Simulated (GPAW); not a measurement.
## How IrO2 absorbs and reflects light

Aim: the dielectric function of IrO2, and the optical constants that follow from it. The cell comes from an older database entry, whose edges can differ from later determinations, mostly by under a per cent.

Calculated with GPAW 26.7.0; DFT, PBE, plane-wave PAW (GPAW data sets), scalar-relativistic, RPA, optical limit.

**1. Set-up**

The structure is tetragonal, space group P4_2/mnm (No. 136). Conventional cell: a = 4.505 Å, b = 4.505 Å, c = 3.159 Å, α = 90.00°, β = 90.00°, γ = 90.00°. Nearest to Ir lie 6 O at 1.96 to 2.00 Å. O has 3 Ir at 1.96 to 2.00 Å nearest. Farther neighbours and most contacts between anions are not listed.

**2. Ground state**

First the ground state: is it a metal or has it a gap?

This step: DFT, PBE, plane-wave PAW (GPAW data sets), scalar-relativistic, ground state (GPAW 26.7.0).

File gs.py:

```python
from ase import Atoms
from ase.dft.bandgap import bandgap
from gpaw import GPAW, PW, FermiDirac

atoms = Atoms(['Ir', 'Ir', 'O', 'O', 'O', 'O'],
              cell=[[4.505100000000, 0.000000000000, 0.000000000000],
                    [0.000000000000, 4.505100000000, 0.000000000000],
                    [0.000000000000, 0.000000000000, 3.158600000000]],
              scaled_positions=[[0.500000000000, 0.500000000000, 0.500000000000],
                                [0.000000000000, 0.000000000000, 0.000000000000],
                                [0.807700000000, 0.192300000000, 0.500000000000],
                                [0.692300000000, 0.692300000000, 0.000000000000],
                                [0.192300000000, 0.807700000000, 0.500000000000],
                                [0.307700000000, 0.307700000000, 0.000000000000]],
              pbc=[True, True, True])
atoms.calc = GPAW(mode=PW(500), xc='PBE', kpts={'size': (5, 5, 7), 'gamma': True},
                  occupations=FermiDirac(0.05), maxiter=150, txt='gs.txt')
print('energy (eV)', atoms.get_potential_energy())
print('Fermi level (eV)', atoms.calc.get_fermi_level())
print('valence electrons', atoms.calc.get_number_of_electrons())
print('gap (eV)', bandgap(atoms.calc, output=None)[0])
print('direct gap (eV)', bandgap(atoms.calc, direct=True, output=None)[0])
atoms.calc.write('gs.gpw')
```

On the command line:

```console
$ OMP_NUM_THREADS=1 python gs.py
```

Numbers of over 12 decimals in the logs are rounded to 6 here.

The log of the run:

```text
__  _  _
 | _ |_)|_||  |
 |__||  | ||/\| - 26.7.0

Versions:
  Python: 3.12.14
  ASE:    3.29.0
  Numpy:  2.5.5
  Scipy:  1.18.1
  Libxc:  7.0.0

Input parameters:
  mode=PW(ecut=500.0),
  kpts=MonkhorstPack(size=(5, 5, 7), gamma=True),
  maxiter=150,
  occupations=Occupations(name='fermi-dirac', width=0.05, fixmagmom=False),
  xc=XC(name='PBE')

Diagonalizing LCAO Hamiltonian
Converting LCAO to pw mode
    .----------.
   /|          |
  / |          |
 *  | O Ir     |
 |  .-----O----.
 | /       O  /
 |/  O       /
 Ir---------*

Atoms  # Å, Bohr magnetons
|   | symbol |        x |        y |        z |    initial magnetic moments |
| 0 |     Ir | 2.252550 | 2.252550 | 1.579300 | ( 0.0000,  0.0000,  0.0000) |
| 1 |     Ir | 0.000000 | 0.000000 | 0.000000 | ( 0.0000,  0.0000,  0.0000) |
| 2 |      O | 3.638769 | 0.866331 | 1.579300 | ( 0.0000,  0.0000,  0.0000) |
| 3 |      O | 3.118881 | 3.118881 | 0.000000 | ( 0.0000,  0.0000,  0.0000) |
| 4 |      O | 0.866331 | 3.638769 | 1.579300 | ( 0.0000,  0.0000,  0.0000) |
| 5 |      O | 1.386219 | 1.386219 | 0.000000 | ( 0.0000,  0.0000,  0.0000) |

Unit cell  # Å
| periodic |        x |        y |        z |  lengths |    angles |
|      yes | 4.505100 | 0.000000 | 0.000000 | 4.505100 | 90.000000 |
|      yes | 0.000000 | 4.505100 | 0.000000 | 4.505100 | 90.000000 |
|      yes | 0.000000 | 0.000000 | 3.158600 | 3.158600 | 90.000000 |

Number of symmetries: 8
Symmetry operations  # r_c * U_cc + t_c -> r_c
|   | kind |            matrix            |
| 0 |  E   |  1, 0, 0,  0, 1, 0,  0, 0, 1 |
| 1 |  σ   |  1, 0, 0,  0, 1, 0,  0, 0,-1 |
| 2 |  σ   |  0, 1, 0,  1, 0, 0,  0, 0, 1 |
| 3 |  C2  |  0, 1, 0,  1, 0, 0,  0, 0,-1 |
| 4 |  σ   |  0,-1, 0, -1, 0, 0,  0, 0, 1 |
| 5 |  C2  |  0,-1, 0, -1, 0, 0,  0, 0,-1 |
| 6 |  C2  | -1, 0, 0,  0,-1, 0,  0, 0, 1 |
| 7 |  i   | -1, 0, 0,  0,-1, 0,  0, 0,-1 |

BZ-sampling:
  Number of BZ points: 175
  Number of IBZ points: 36

  Monkhorst-Pack size: [5, 5, 7]
  Monkhorst-Pack shift: [0, 0, 0]

K-points  # in reciprocal-cell coordinates
|     |                                coordinates |     weight |
|   0 | (  0.00000000,   0.00000000,   0.00000000) | 0.00571429 |
|   1 | (  0.00000000,   0.00000000,   0.14285714) | 0.01142857 |
|   2 | (  0.00000000,   0.00000000,   0.28571429) | 0.01142857 |
|   3 | (  0.00000000,   0.00000000,   0.42857143) | 0.01142857 |
|   4 | (  0.20000000,  -0.20000000,   0.00000000) | 0.01142857 |
|   5 | (  0.20000000,  -0.20000000,   0.14285714) | 0.02285714 |
|   6 | (  0.20000000,  -0.20000000,   0.28571429) | 0.02285714 |
|   7 | (  0.20000000,  -0.20000000,   0.42857143) | 0.02285714 |
|   8 | (  0.20000000,   0.00000000,   0.00000000) | 0.02285714 |
|   9 | (  0.20000000,   0.00000000,   0.14285714) | 0.04571429 |
| ... |                                            |            |
|  35 | (  0.40000000,   0.40000000,   0.42857143) | 0.02285714 |

Plane wave coefficients: 1641
Cutoff: 500.0 eV

Spin-components: 1 (collinear spins)
Bands:           37
Projectors:      32
Spin-degeneracy: 2
Datatype:        complex128

Parallelization:
  kpt:    1
  domain: 1
  band:   1

Density:
  Valence electrons: 54.0
  Components: 1
  Grid points: [24 24 18]
  Charge: 0.0  # |e|

Potential:
  Grid points: [24 24 18]

species:
  Ir:
    name:    Iridium
    id:
    Z:       77.0
    valence: 15
    core:    62
    charge:  0.0  # [|e|]
    compensation charges:
      type: gauss
      rc: 0.40  # [Å]
      lmax: 2
    cutoffs:
      filter: 2.40  # [Å]
      core: 2.36  # [Å]
    projectors
    | kind |    occ | energy [eV] | rcut [Å] |
    |   6s |  2.000 |      -6.307 |    1.296 |
    |   5p |  6.000 |     -54.741 |    1.328 |
    |   6p |  0.000 |      -1.224 |    1.328 |
    |   5d |  7.000 |      -7.169 |    1.286 |
    |    s |        |      20.905 |    1.296 |
    |    d |        |      20.043 |    1.286 |

    Using partial waves for Ir as LCAO basis

  O:
    name:    Oxygen
    id:
    Z:       8.0
    valence: 6
    core:    2
    charge:  0.0  # [|e|]
    compensation charges:
      type: gauss
      rc: 0.21  # [Å]
      lmax: 2
    cutoffs:
      filter: 1.17  # [Å]
      core: 0.83  # [Å]
    projectors
    | kind |    occ | energy [eV] | rcut [Å] |
    |   2s |  2.000 |     -23.961 |    0.688 |
    |   2p |  4.000 |      -9.029 |    0.598 |
    |    s |        |       3.251 |    0.688 |
    |    p |        |      18.182 |    0.598 |
    |    d |        |       0.000 |    0.619 |

    Using partial waves for O as LCAO basis

Reference energy: -977133.107876  # eV

eigensolver:
  PPCG
  Converge bands: occupied
  niter=2

density mixing:
  MSR1-Mixer
  Pratt-step length: 0.05
  Maximum mixing coefficient: 0.75
  Old densities: 10
  SVD Regularization: 0.005
  Good broyden scale: 1.0
  Trust region scale: 1.0
  Backstep threshold: 4.0
  History deletion threshold: 6.0
  Fourier metric: weight=20.0, sigma=0.015

occupation numbers:
  Fermi-Dirac:
    width: 0.0500  # eV

poisson solver:
  ecut: 4000.0  # eV

xc functional:
  name: PBE with 2 nearest neighbor stencil

convergence criteria:
- Maximum [total energy] change in last 3 cyles: 0.0005 eV / valence electron
- Maximum integral of absolute [dens]ity change: 0.0001 electrons / valence electron
- Maximum integral of absolute [eigenst]ate change: 4e-08 eV^2 / valence electron
maximum number of iterations: 150

SCF iterations
|iter     |      energy | eigst |  dens |
|iter:   1||  -46.131247 | +0.09 |       |
|iter:   2||  -44.993552 | -1.76 | -1.01 |
|iter:   3||  -42.762179 | -0.94 | -1.08 |
|iter:   4||  -42.730737 | -2.58 | -1.60 |
|iter:   5||  -42.737743 | -2.84 | -1.80 |
|iter:   6||  -42.739055c| -4.07 | -2.55 |
|iter:   7||  -42.739182c| -5.18 | -3.39 |
|iter:   8||  -42.739120c| -5.77 | -3.38 |
|iter:   9||  -42.739132c| -6.26 | -3.77 |
|iter:  10||  -42.739132c| -7.06 | -4.20c|
|iter:  11||  -42.739132c| -7.46c| -4.75c|

Converged in 11 steps
SCF loop duration: 45.478 s (4.134 s/step)
Energy contributions relative to reference atoms: (reference = -977133.107876)

Energy contributions:
  Kinetic:          33.626306
  Coulomb:         -32.023367
  Zero:             -0.555296
  External:          0.000000
  Xc:              -43.769681
  Entropy:          -0.034187
  Spinorbit:         0.000000
  ----------------------------
  Free energy:     -42.756226
  Extrapolated:    -42.739132

dipole moment: (-16.363491, -16.363491, -29.246152)  # |e|*Ang

Fermi level: 8.900
Eigenvalues  # (at kpt = [0.000, 0.000, 0.000])
| band index |      eig [eV] | occ [0-2] |
|          0 |       -41.586 |     2.000 |
|        ... |               |           |
|         19 |         5.962 |     2.000 |
|         20 |         5.962 |     2.000 |
|         21 |         6.279 |     2.000 |
|         22 |         6.473 |     2.000 |
|         23 |         6.473 |     2.000 |
|         24 |         6.514 |     2.000 |
|         25 |         6.588 |     2.000 |
|         26 |         6.675 |     2.000 |
|         27 |         9.671 |     0.000 |
|         28 |        10.115 |     0.000 |
|         29 |        13.047 |     0.000 |
|         30 |        13.047 |     0.000 |
|         31 |        13.065 |     0.000 |
|         32 |        14.648 |     0.000 |
|         33 |        17.335 |     0.000 |
|         34 |        17.335 |     0.000 |
|        ... |               |           |
|         36 |        25.534 |     0.000 |

No gap
No difference between direct/indirect transitions

--- standard output ---
energy (eV) -42.739132
Fermi level (eV) 8.900481
valence electrons 54.0
gap (eV) 0.0
direct gap (eV) 0.0
```

Wall time 50 s (1 thread of Arm Neoverse V1, shared host); peak memory 0.19 GiB.

This run has no spin polarisation, although Ir can carry a moment.

Numbers from this step:

| Property | Result |
| --- | --- |
| energy | -42.74 eV |
| Fermi energy | 8.900 eV |
| electrons | 54 |

There are states at the Fermi level within the smearing, so the occupations stay smeared and the carriers get a Drude term.

**3. Bands for the response**

The response needs many more empty bands than the density does.

This step: DFT, PBE, plane-wave PAW (GPAW data sets), scalar-relativistic, bands at fixed density (GPAW 26.7.0).

File nscf.py:

```python
from ase.dft.bandgap import bandgap
from gpaw import GPAW, FermiDirac

calc = GPAW('gs.gpw').fixed_density(kpts={'size': (10, 10, 14), 'gamma': True}, nbands=64, convergence={'bands': 58},
                                    occupations=FermiDirac(0.05), txt='nscf.txt')
print('gap (eV)', bandgap(calc, output=None)[0])
print('direct gap (eV)', bandgap(calc, direct=True, output=None)[0])
print('top band over the Fermi level (eV)', min(calc.get_eigenvalues(kpt=k)[57] for k in range(len(calc.get_ibz_k_points()))) - calc.get_fermi_level())
calc.write('full.gpw', mode='all')
```

On the command line:

```console
$ OMP_NUM_THREADS=1 python nscf.py
```

The log of the run:

```text
Diagonalizing LCAO Hamiltonian
Converting LCAO to pw mode
convergence criteria:
- Maximum integral of absolute [eigenst]ate change: 4e-08 eV^2 / valence electron
maximum number of iterations: 150

SCF iterations
|iter     |      energy | eigst |  dens |
|iter:   1||             | +2.89 |       |
|iter:   2||             | +1.69 |       |
|iter:   3||             | +0.43 |       |
|iter:   4||             | -0.70 |       |
|iter:   5||             | -1.68 |       |
|iter:   6||             | -2.58 |       |
|iter:   7||             | -3.47 |       |
|iter:   8||             | -4.33 |       |
|iter:   9||             | -5.20 |       |
|iter:  10||             | -6.05 |       |
|iter:  11||             | -6.82 |       |
|iter:  12||             | -7.29 |       |
|iter:  13||             | -7.65c|       |
SCF steps: 13
  __  _  _
 | _ |_)|_||  |
 |__||  | ||/\| - 26.7.0

Versions:
  Python: 3.12.14
  ASE:    3.29.0
  Numpy:  2.5.5
  Scipy:  1.18.1
  Libxc:  7.0.0

Input parameters:
  mode=PW(ecut=500.0),
  convergence={'bands': 58},
  gpts=array([24, 24, 18]),
  kpts=MonkhorstPack(size=(10, 10, 14), gamma=True),
  maxiter=150,
  nbands=64,
  occupations=Occupations(name='fermi-dirac', width=0.05, fixmagmom=False),
  parallel={},
  xc=XC(name='PBE')

--- standard output ---
gap (eV) 0.0
direct gap (eV) 0.0
top band over the Fermi level (eV) 28.035845
```

Elapsed: 10 min, on 1 thread; peak memory 0.69 GiB.

(Part 1 of 2 ends here.)

[Machine, clock and banner lines and Python warnings are left out of the logs.]

[Logs are printed without paths, hosts, clocks, repeated set-up lines and the standing remarks that a program may print on its own settings, such as how far it seeks lower states.]

[Hosts, paths, dates, database ids (printed as entryN), source tags and the programs' standing remarks are cut or masked in the printed files.]
